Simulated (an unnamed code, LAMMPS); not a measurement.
# Elastic response of glassy 69CaO-31Al2O3 (mol %) (141 atoms)

Aim: relax glassy 69CaO-31Al2O3 (mol %) (141 atoms), then change its volume and shape to read moduli from the stress.

Calculated with the unnamed code; Kohn-Sham DFT, PBEsol, PAW (set soft_2), plane waves.

## Step 1: The structure

The cell holds 141 atoms: 33 Ca, 30 Al and 78 O. Cell: a = 12.026 Å, b = 12.026 Å, c = 12.026 Å, α = 90.0°, β = 90.0°, γ = 90.0°. 141 atoms (33 Ca, 30 Al, 78 O) placed at random at 3.31 g/cm³, melted at 4000 K for 10 ps at fixed volume with the Morse and Coulomb pair potential with partial charges (Pedone, Malavasi, Menziani, Cormack and Segre, J. Phys. Chem. B 110, 11780 (2006)). Quenched from 4000 K to 300 K at 30 K/ps and fixed volume, held 10 ps at zero pressure, then minimised at fixed cell.

Limits known from the start: The quench rate of 30 K/ps is many orders above laboratory rates, so the cell is likely richer in defects and strain than a real sample. The starting topology of bonds comes from the classical model, and needn't be the one that DFT or experiment would give. Sampling is at Γ alone.

## Step 2: Single point at the start

The forces at the start show how far the geometry lies from a minimum of this functional.

Contents of input.yaml:

```yaml
crystal:
  lattice:
    - [12.02553, 0.0, 0.0]
    - [0.0, 12.02553, 0.0]
    - [0.0, 0.0, 12.02553]
  atoms:
    - { symbol: Ca, position: [0.7158, 0.25035, 0.61677] }
    - { symbol: Ca, position: [0.12267, 0.75924, 0.55659] }
    - { symbol: Ca, position: [0.18273, 0.05459, 0.7558] }
    - { symbol: Ca, position: [0.70229, 0.4699, 0.36372] }
    - { symbol: Ca, position: [0.00735, 0.9798, 0.61302] }
    - { symbol: Ca, position: [0.94068, 0.21002, 0.5202] }
    - { symbol: Ca, position: [0.86412, 0.28198, 0.27742] }
    - { symbol: Ca, position: [0.50939, 0.99899, 0.39271] }
    - { symbol: Ca, position: [0.24479, 0.8935, 0.09111] }
    - { symbol: Ca, position: [0.46271, 0.16088, 0.63772] }
    - { symbol: Ca, position: [0.48538, 0.20519, 0.05677] }
    - { symbol: Ca, position: [0.42745, 0.70551, 0.17073] }
    - { symbol: Ca, position: [0.66458, 0.07928, 0.9343] }
    - { symbol: Ca, position: [0.09286, 0.29889, 0.72868] }
    - { symbol: Ca, position: [0.52355, 0.74096, 0.92904] }
    - { symbol: Ca, position: [0.82752, 0.75284, 0.39236] }
    - { symbol: Ca, position: [0.55647, 0.3367, 0.84069] }
    - { symbol: Ca, position: [0.01302, 0.38834, 0.00518] }
    - { symbol: Ca, position: [0.89109, 0.45919, 0.50021] }
    - { symbol: Ca, position: [0.69796, 0.57185, 0.16977] }
    - { symbol: Ca, position: [0.73018, 0.59419, 0.70464] }
    - { symbol: Ca, position: [0.04251, 0.74681, 0.17038] }
    - { symbol: Ca, position: [0.00399, 0.94102, 0.95168] }
    - { symbol: Ca, position: [0.93555, 0.6529, 0.95339] }
    - { symbol: Ca, position: [0.20086, 0.60102, 0.00311] }
    - { symbol: Ca, position: [0.68117, 0.96868, 0.69926] }
    - { symbol: Ca, position: [0.96953, 0.98783, 0.33615] }
    - { symbol: Ca, position: [0.59702, 0.24688, 0.32952] }
    - { symbol: Ca, position: [0.12259, 0.10915, 0.21133] }
    - { symbol: Ca, position: [0.42092, 0.9602, 0.86181] }
    - { symbol: Ca, position: [0.35839, 0.61785, 0.77243] }
    - { symbol: Ca, position: [0.26496, 0.37832, 0.15403] }
    [... 103 atom lines left out ...]
    - { symbol: O, position: [0.77194, 0.29718, 0.44127] }
    - { symbol: O, position: [0.85399, 0.03613, 0.4957] }
    - { symbol: O, position: [0.11306, 0.77526, 0.96546] }
    - { symbol: O, position: [0.40608, 0.62836, 0.35918] }
    - { symbol: O, position: [0.15402, 0.64218, 0.78995] }
    - { symbol: O, position: [0.74975, 0.44115, 0.81151] }
kpoints:
  mp_grid: { grid: [1, 1, 1] }
hamiltonian:
  xc: pbesol
scf:
  occupations: { method: fixed }
output:
  forces: true
```

Command:

```bash
$ dft run input.yaml --threads 4 --pin off --max-ram 8192MiB --backend cpu --events-out ev --progress --plain --runs-dir out
```

Numbers of over 12 decimals in the logs are rounded to 6 here.

Log:

```text
[...]
Pseudopotentials: kind: paw
Pseudopotential: Ca, paw, valence charge 10, recommended cutoff 420 eV (normal), Ca.paw
Pseudopotential: Al, paw, valence charge 3, recommended cutoff 420 eV (normal), Al.paw
Pseudopotential: O, paw, valence charge 6, recommended cutoff 420 eV (normal), O.paw
[...]
Crystal: 141 atoms, lattice volume = 1739.052 Å³
Basis set: ecut = 420 eV, 33881 PW (Γ), exchange–correlation on 162×162×162 points (8 copies of the dense FFT grid, shifted against one another)
Bands: 585, of which v1, the nominal top of the filled ones, is band 444 counted from 1 (443 counted from 0)
Symmetry: 1 space group operations
Space group: P1 (ITA 1), of the structure as read, at distance tolerance 1.2e-4 Å
k-points: 1
[...]
Initial density: superposition of atomic densities (neutral atoms: chi_scale 0, normalization atom), corrected by the library's trained network
Initial wavefunctions: pseudopotential atomic-orbital guess
[...]
SCF iter   1: F=—  HF=-118887.286527 eV  |F-HF|=—  |Δ(HF+E_count)|=         —  Δρ=1.34e-2  dr2=2.67e0  ethr=1.77e-3  ⟨swp⟩=6.0  Hψ=1738  notcnv=0  defer=138
preconditioner: auto → Resta (q_TF=auto, 2.439 Å⁻¹)  ε∞=3.5  [insulator: Δε(μ)=3.057 eV  Ē_g=16.095 eV  n_scr=436 (ndim 8)  ℏωp=25.5 eV  f_vac=0.017  ε∞_Penn≈3.5]
SCF iter   2: F=—  HF=-118886.623888 eV  |F-HF|=—  |Δ(HF+E_count)|=   6.63e-1  Δρ=3.30e-3  dr2=1.15e-1  ethr=3.01e-4  ⟨swp⟩=2.0  Hψ=860  notcnv=0  defer=139
SCF iter   3: F=—  HF=-118886.602858 eV  |F-HF|=—  |Δ(HF+E_count)|=   2.10e-2  Δρ=1.20e-3  dr2=2.19e-2  ethr=1.29e-5  ⟨swp⟩=3.0  Hψ=725  notcnv=0  defer=138
automatic band count: iteration 3 solves 584 bands in place of 585: the levels show a gap, and the empty bands left out lie too high to hold charge; the band table lists the bands solved (type scf.n_extra_bands for more)
SCF iter   4: F=—  HF=-118886.603660 eV  |F-HF|=—  |Δ(HF+E_count)|=   8.02e-4  Δρ=6.91e-4  dr2=7.61e-3  ethr=2.46e-6  ⟨swp⟩=2.0  Hψ=688  notcnv=0  defer=138
SCF iter   5: F=—  HF=-118886.602915 eV  |F-HF|=—  |Δ(HF+E_count)|=   7.45e-4  Δρ=1.71e-4  dr2=4.49e-4  ethr=8.57e-7  ⟨swp⟩=2.0  Hψ=686  notcnv=0  defer=138
[...]
SCF iter   9: F=—  HF=-118886.608039 eV  |F-HF|=—  |Δ(HF+E_count)|=   5.05e-7  Δρ=4.59e-6  dr2=3.21e-7  ethr=7.30e-10  ⟨swp⟩=2.0  Hψ=760  notcnv=0  defer=138
SCF iter  10: F=-118886.608039 eV  HF=-118886.608039 eV  |F-HF|=1.26e-8  |Δ(HF+E_count)|=   1.48e-7  Δρ=2.18e-6  dr2=7.62e-8  ethr=1.13e-11  ⟨swp⟩=4.0  Hψ=1519  notcnv=0
SCF 1 converged in 10 iterations: F = -118886.608039 eV  dr2 = 7.62e-8
[...]
SCF converged after 10 iterations
Free energy (F): -118886.608039 eV
Harris-Foulkes:  -118886.608039 eV  (|F-HF|=1.26e-8)
Internal energy: -118886.608039 eV  (E = F + TS)
E sigma→0 (E₀):  -118886.608039 eV
Fermi energy:    6.730731 eV
--- Per-component energies (eV) ---
[...]
Σ components = -118886.608039   (vs F -118886.608039, Δ=0.00e0)
--- Forces (eV/Å), atoms counted from 1 ---
  atom   1  Ca    -0.07539853     0.29794625    -0.20734955
  atom   2  Ca     0.17573765    -0.15676970     0.16364376
  atom   3  Ca     0.01050747    -0.38299395     0.40916540
  atom   4  Ca    -0.46379886     0.06863067     0.81885731
[...]
atom 141  O     -1.33383912     0.38499638    -0.42818987
  max |Σ_I F_I| component: 2.94e-5 eV/Å
```

The job ended after 28 s (4 threads of Arm Neoverse V1, shared host; peak memory 2.4 GiB).

The r.m.s. force at the start is 0.61 eV/Å.

## Step 3: Cell and atoms relaxed

The cell is relaxed with the atoms, since the starting lattice needn't suit this functional.

Contents of input.yaml:

```yaml
crystal:
  lattice:
    - [12.02553, 0.0, 0.0]
    - [0.0, 12.02553, 0.0]
    - [0.0, 0.0, 12.02553]
  atoms:
    [... the 141 atom lines of step 2 ...]
kpoints:
  mp_grid: { grid: [1, 1, 1] }
hamiltonian:
  xc: pbesol
scf:
  occupations: { method: fixed }
output:
  forces: true
relax:
  f_tol: 0.05
  max_steps: 150
  cell: {}
```

Log:

```text
[...]
Crystal: 141 atoms, lattice volume = 1739.052 Å³
Basis set: ecut = 420 eV, 33881 PW (Γ), exchange–correlation on 162×162×162 points (8 copies of the dense FFT grid, shifted against one another)
Bands: 585, of which v1, the nominal top of the filled ones, is band 444 counted from 1 (443 counted from 0)
Symmetry: 1 space group operations
[...]
k-points: 1
[...]
SCF iter   1: F=—  HF=-118887.286527 eV  |F-HF|=—  |Δ(HF+E_count)|=         —  Δρ=1.34e-2  dr2=2.67e0  ethr=1.77e-3  ⟨swp⟩=6.0  Hψ=1738  notcnv=0  defer=138
[...]
SCF iter   5: F=—  HF=-118886.602911 eV  |F-HF|=—  |Δ(HF+E_count)|=   7.64e-4  Δρ=1.71e-4  dr2=4.49e-4  ethr=8.57e-7  ⟨swp⟩=2.0  Hψ=686  notcnv=0  defer=138
[...]
SCF iter   9: F=—  HF=-118886.608039 eV  |F-HF|=—  |Δ(HF+E_count)|=   5.04e-7  Δρ=4.59e-6  dr2=3.21e-7  ethr=7.30e-10  ⟨swp⟩=2.0  Hψ=760  notcnv=0  defer=138
SCF iter  10: F=-118886.608039 eV  HF=-118886.608039 eV  |F-HF|=1.27e-8  |Δ(HF+E_count)|=   1.48e-7  Δρ=2.18e-6  dr2=7.62e-8  ethr=1.13e-11  ⟨swp⟩=4.0  Hψ=1519  notcnv=0
SCF 1 converged in 10 iterations: F = -118886.608039 eV  dr2 = 7.62e-8
[...]
relax step   1: F+E_penalty+E_count = -118886.60803891 eV  Δ(F+E_penalty+E_count) = +0.000e0 eV  max|allowed force component| = 2.014e0 eV/Å  Δτ_max = 0.0000 Å  P = +2.435 GPa  Ω = 1739.052 Å³  (10 SCF iters, dr2 threshold 1.00e-7 eV, accepted)
[... from here on, the SCF cycles and remarks between the steps are left out ...]
relax step   2: F+E_penalty+E_count = -118889.73151867 eV  Δ(F+E_penalty+E_count) = -3.123e0 eV  max|allowed force component| = 7.684e-1 eV/Å  Δτ_max = 0.1950 Å  P = +3.265 GPa  Ω = 1713.367 Å³  energy of the carried Pulay correction = +9.456e-2 eV  (8 SCF iters, dr2 threshold 1.41e-5 eV, accepted)
relax step   3: F+E_penalty+E_count = -118890.84247545 eV  Δ(F+E_penalty+E_count) = -1.111e0 eV  max|allowed force component| = 4.155e-1 eV/Å  Δτ_max = 0.1051 Å  P = +1.104 GPa  Ω = 1734.070 Å³  energy of the carried Pulay correction = +1.823e-2 eV  (8 SCF iters, dr2 threshold 1.41e-5 eV, accepted)
relax step   4: F+E_penalty+E_count = -118891.38880803 eV  Δ(F+E_penalty+E_count) = -5.463e-1 eV  max|allowed force component| = 2.786e-1 eV/Å  Δτ_max = 0.2000 Å  P = -0.087 GPa  Ω = 1748.537 Å³  energy of the carried Pulay correction = -3.456e-2 eV  (8 SCF iters, dr2 threshold 1.08e-5 eV, accepted)
relax step   5: F+E_penalty+E_count = -118891.65586352 eV  Δ(F+E_penalty+E_count) = -2.671e-1 eV  max|allowed force component| = 1.401e-1 eV/Å  Δτ_max = 0.2000 Å  P = -0.030 GPa  Ω = 1750.663 Å³  energy of the carried Pulay correction = -4.229e-2 eV  (8 SCF iters, dr2 threshold 4.85e-6 eV, accepted)
relax step   6: F+E_penalty+E_count = -118891.75639397 eV  Δ(F+E_penalty+E_count) = -1.005e-1 eV  max|allowed force component| = 3.179e-1 eV/Å  Δτ_max = 0.1946 Å  P = +0.041 GPa  Ω = 1752.795 Å³  energy of the carried Pulay correction = -5.002e-2 eV  (9 SCF iters, dr2 threshold 1.23e-6 eV, accepted)
relax step   7: F+E_penalty+E_count = -118891.95475743 eV  Δ(F+E_penalty+E_count) = -1.984e-1 eV  max|allowed force component| = 2.064e-1 eV/Å  Δτ_max = 0.2000 Å  P = -0.006 GPa  Ω = 1753.049 Å³  energy of the carried Pulay correction = -5.094e-2 eV  (7 SCF iters, dr2 threshold 6.32e-6 eV, accepted)
relax step   8: F+E_penalty+E_count = -118892.07973406 eV  Δ(F+E_penalty+E_count) = -1.250e-1 eV  max|allowed force component| = 2.089e-1 eV/Å  Δτ_max = 0.2000 Å  P = -0.043 GPa  Ω = 1753.174 Å³  energy of the carried Pulay correction = -5.139e-2 eV  (8 SCF iters, dr2 threshold 2.66e-6 eV, accepted)
relax step   9: F+E_penalty+E_count = -118892.16732339 eV  Δ(F+E_penalty+E_count) = -8.759e-2 eV  max|allowed force component| = 1.324e-1 eV/Å  Δτ_max = 0.2000 Å  P = -0.013 GPa  Ω = 1753.008 Å³  energy of the carried Pulay correction = -5.079e-2 eV  (8 SCF iters, dr2 threshold 2.73e-6 eV, accepted)
relax step  10: F+E_penalty+E_count = -118892.13701376 eV  Δ(F+E_penalty+E_count) = +3.031e-2 eV  max|allowed force component| = 4.281e-1 eV/Å  Δτ_max = 0.1505 Å  P = +0.042 GPa  Ω = 1753.063 Å³  energy of the carried Pulay correction = -5.099e-2 eV  (9 SCF iters, dr2 threshold 1.10e-6 eV, rejected (line search))
relax step  11: F+E_penalty+E_count = -118892.18624197 eV  Δ(F+E_penalty+E_count) = -1.892e-2 eV  max|allowed force component| = 1.545e-1 eV/Å  Δτ_max = 0.0734 Å  P = -0.008 GPa  Ω = 1753.124 Å³  energy of the carried Pulay correction = -5.121e-2 eV  (12 SCF iters, accepted)
relax step  12: F+E_penalty+E_count = -118892.21744985 eV  Δ(F+E_penalty+E_count) = -3.121e-2 eV  max|allowed force component| = 6.940e-2 eV/Å  Δτ_max = 0.1000 Å  P = +0.036 GPa  Ω = 1752.213 Å³  energy of the carried Pulay correction = -4.791e-2 eV  (7 SCF iters, dr2 threshold 1.49e-6 eV, accepted)
relax step  13: F+E_penalty+E_count = -118892.24107628 eV  Δ(F+E_penalty+E_count) = -2.363e-2 eV  max|allowed force component| = 5.586e-2 eV/Å  Δτ_max = 0.1500 Å  P = -0.023 GPa  Ω = 1752.635 Å³  energy of the carried Pulay correction = -4.944e-2 eV  (9 SCF iters, dr2 threshold 3.01e-7 eV, accepted)
relax step  14: F+E_penalty+E_count = -118892.24593897 eV  Δ(F+E_penalty+E_count) = -4.863e-3 eV  max|allowed force component| = 8.167e-2 eV/Å  Δτ_max = 0.0302 Å  P = +0.004 GPa  Ω = 1751.966 Å³  energy of the carried Pulay correction = -4.701e-2 eV  (8 SCF iters, dr2 threshold 1.95e-7 eV, accepted)
relax step  15: F+E_penalty+E_count = -118892.22512469 eV  Δ(F+E_penalty+E_count) = +2.081e-2 eV  max|allowed force component| = 2.378e-1 eV/Å  Δτ_max = 0.2000 Å  P = -0.047 GPa  Ω = 1752.460 Å³  energy of the carried Pulay correction = -4.880e-2 eV  (9 SCF iters, dr2 threshold 4.17e-7 eV, rejected (line search))
relax step  16: F+E_penalty+E_count = -118892.25237181 eV  Δ(F+E_penalty+E_count) = -6.433e-3 eV  max|allowed force component| = 6.793e-2 eV/Å  Δτ_max = 0.0957 Å  P = +0.026 GPa  Ω = 1751.636 Å³  energy of the carried Pulay correction = -4.582e-2 eV  (12 SCF iters, accepted)
relax step  17: F+E_penalty+E_count = -118892.26298352 eV  Δ(F+E_penalty+E_count) = -1.061e-2 eV  max|allowed force component| = 1.369e-1 eV/Å  Δτ_max = 0.1000 Å  P = -0.000 GPa  Ω = 1751.938 Å³  energy of the carried Pulay correction = -4.691e-2 eV  (9 SCF iters, dr2 threshold 2.88e-7 eV, accepted)
relax step  18: F+E_penalty+E_count = -118892.29576648 eV  Δ(F+E_penalty+E_count) = -3.278e-2 eV  max|allowed force component| = 3.776e-1 eV/Å  Δτ_max = 0.1470 Å  P = -0.029 GPa  Ω = 1752.056 Å³  energy of the carried Pulay correction = -4.734e-2 eV  (8 SCF iters, dr2 threshold 1.17e-6 eV, accepted)
relax step  19: F+E_penalty+E_count = -118892.28411406 eV  Δ(F+E_penalty+E_count) = +1.165e-2 eV  max|allowed force component| = 6.472e-1 eV/Å  Δτ_max = 0.1950 Å  P = +0.016 GPa  Ω = 1752.151 Å³  energy of the carried Pulay correction = -4.769e-2 eV  (7 SCF iters, dr2 threshold 8.91e-6 eV, rejected (line search))
relax step  20: F+E_penalty+E_count = -118892.35895526 eV  Δ(F+E_penalty+E_count) = -6.319e-2 eV  max|allowed force component| = 2.316e-1 eV/Å  Δτ_max = 0.0975 Å  P = -0.012 GPa  Ω = 1751.623 Å³  energy of the carried Pulay correction = -4.577e-2 eV  (12 SCF iters, accepted)
relax step  21: F+E_penalty+E_count = -118892.35154700 eV  Δ(F+E_penalty+E_count) = +7.408e-3 eV  max|allowed force component| = 5.074e-1 eV/Å  Δτ_max = 0.0974 Å  P = +0.054 GPa  Ω = 1751.032 Å³  energy of the carried Pulay correction = -4.363e-2 eV  (7 SCF iters, dr2 threshold 3.35e-6 eV, rejected (line search))
relax step  22: F+E_penalty+E_count = -118892.37995464 eV  Δ(F+E_penalty+E_count) = -2.100e-2 eV  max|allowed force component| = 6.005e-2 eV/Å  Δτ_max = 0.0487 Å  P = +0.011 GPa  Ω = 1750.925 Å³  energy of the carried Pulay correction = -4.324e-2 eV  (11 SCF iters, accepted)
relax step  23: F+E_penalty+E_count = -118892.38638151 eV  Δ(F+E_penalty+E_count) = -6.427e-3 eV  max|allowed force component| = 2.161e-2 eV/Å  Δτ_max = 0.0500 Å  P = +0.005 GPa  Ω = 1750.427 Å³  energy of the carried Pulay correction = -4.143e-2 eV  (8 SCF iters, dr2 threshold 2.25e-7 eV, accepted)
relax step  24: F+E_penalty+E_count = -118892.49534023 eV  Δ(F+E_penalty+E_count) = -1.090e-1 eV  max|allowed force component| = 2.165e-2 eV/Å  Δτ_max = 0.0000 Å  P = +0.095 GPa  Ω = 1750.427 Å³  stress off target by 3.05e-1 GPa  SCF on the basis re-selected at this cell (its energy is not comparable with the rows above)  (7 SCF iters)
relax step  25: F+E_penalty+E_count = -118892.46445678 eV  Δ(F+E_penalty+E_count) = +3.088e-2 eV  max|allowed force component| = 8.250e-2 eV/Å  Δτ_max = 0.0141 Å  P = -0.266 GPa  Ω = 1755.977 Å³  energy of the carried Pulay correction = -1.987e-2 eV  (8 SCF iters, dr2 threshold 2.32e-7 eV, rejected (line search))
relax step  26: F+E_penalty+E_count = -118892.49543785 eV  Δ(F+E_penalty+E_count) = -9.762e-5 eV  max|allowed force component| = 1.152e-2 eV/Å  Δτ_max = 0.0094 Å  P = +0.025 GPa  Ω = 1751.807 Å³  energy of the carried Pulay correction = -4.821e-3 eV  (11 SCF iters, accepted)
relax step  27: F+E_penalty+E_count = -118892.49489539 eV  Δ(F+E_penalty+E_count) = +5.425e-4 eV  max|allowed force component| = 7.237e-3 eV/Å  Δτ_max = 0.0116 Å  P = +0.001 GPa  Ω = 1752.179 Å³  energy of the carried Pulay correction = -6.113e-3 eV  (8 SCF iters, dr2 threshold 1.52e-8 eV, accepted)
relax step  28: F+E_penalty+E_count = -118892.50329578 eV  Δ(F+E_penalty+E_count) = -8.400e-3 eV  max|allowed force component| = 7.239e-3 eV/Å  Δτ_max = 0.0000 Å  P = +0.003 GPa  Ω = 1752.179 Å³  stress off target by 2.94e-2 GPa  SCF on the basis re-selected at this cell (its energy is not comparable with the rows above)  (5 SCF iters)
[...]
SCF converged after 5 iterations
Free energy (F): -118892.503296 eV
[...]
Internal energy: -118892.503296 eV  (E = F + TS)
E sigma→0 (E₀):  -118892.503296 eV
Fermi energy:    6.551558 eV
[...]
Σ components = -118892.503296   (vs F -118892.503296, Δ=0.00e0)
--- Forces (eV/Å), atoms counted from 1 ---
  atom   1  Ca     0.00054069    -0.00227395    -0.00269124
  atom   2  Ca     0.00012016     0.00351195    -0.00022800
  atom   3  Ca     0.00288732     0.00184708     0.00078233
  atom   4  Ca     0.00079109     0.00061334    -0.00088991
[...]
atom 141  O      0.00020839     0.00273682     0.00097975
  max |Σ_I F_I| component: 8.47e-5 eV/Å
--- Stress (GPa, compression-positive) ---
        0.022071      -0.011933      -0.007382
       -0.011935      -0.006132       0.009515
       -0.007373       0.009515      -0.006635
  P = ⅓ Tr σ = 0.0031 GPa (0.031 kbar)
--- Relaxed structure (26 steps of the walk, 21 accepted, 2 SCFs on fresh bases) ---
  F+E_penalty+E_count = -118892.50329578 eV   max|allowed force component| = 7.239e-3 eV/Å   (the final SCF, on the basis selected at the relaxed cell)
  cell:  # Å, volume = 1752.1792 Å³
    - [12.261011, -0.160223, -0.054297]
    - [-0.160223, 11.914436, 0.165804]
    - [-0.054297, 0.165804, 11.999043]
  atoms:
    - { symbol: Ca, position: [0.719680, 0.277294, 0.621525] }
    - { symbol: Ca, position: [0.120009, 0.762388, 0.544216] }
    - { symbol: Ca, position: [0.189621, 0.051810, 0.764955] }
    - { symbol: Ca, position: [0.713733, 0.460681, 0.378817] }
[...]
- { symbol: O, position: [0.740831, 0.433293, 0.807609] }
```

The job ended after 13 min (4 threads; peak memory 2.6 GiB; 52 min of CPU time).

The relaxation converged after 26 steps, with a largest force component of 0.0072 eV/Å.

(Continued in part 2 of 3.)

[Logs are printed without paths, hosts, clocks, repeated set-up lines and the standing remarks that a program may print on its own settings, such as how far it seeks lower states.]

[Hosts, paths, dates, database ids (printed as entryN), source tags and the programs' standing remarks are cut or masked in the printed files.]
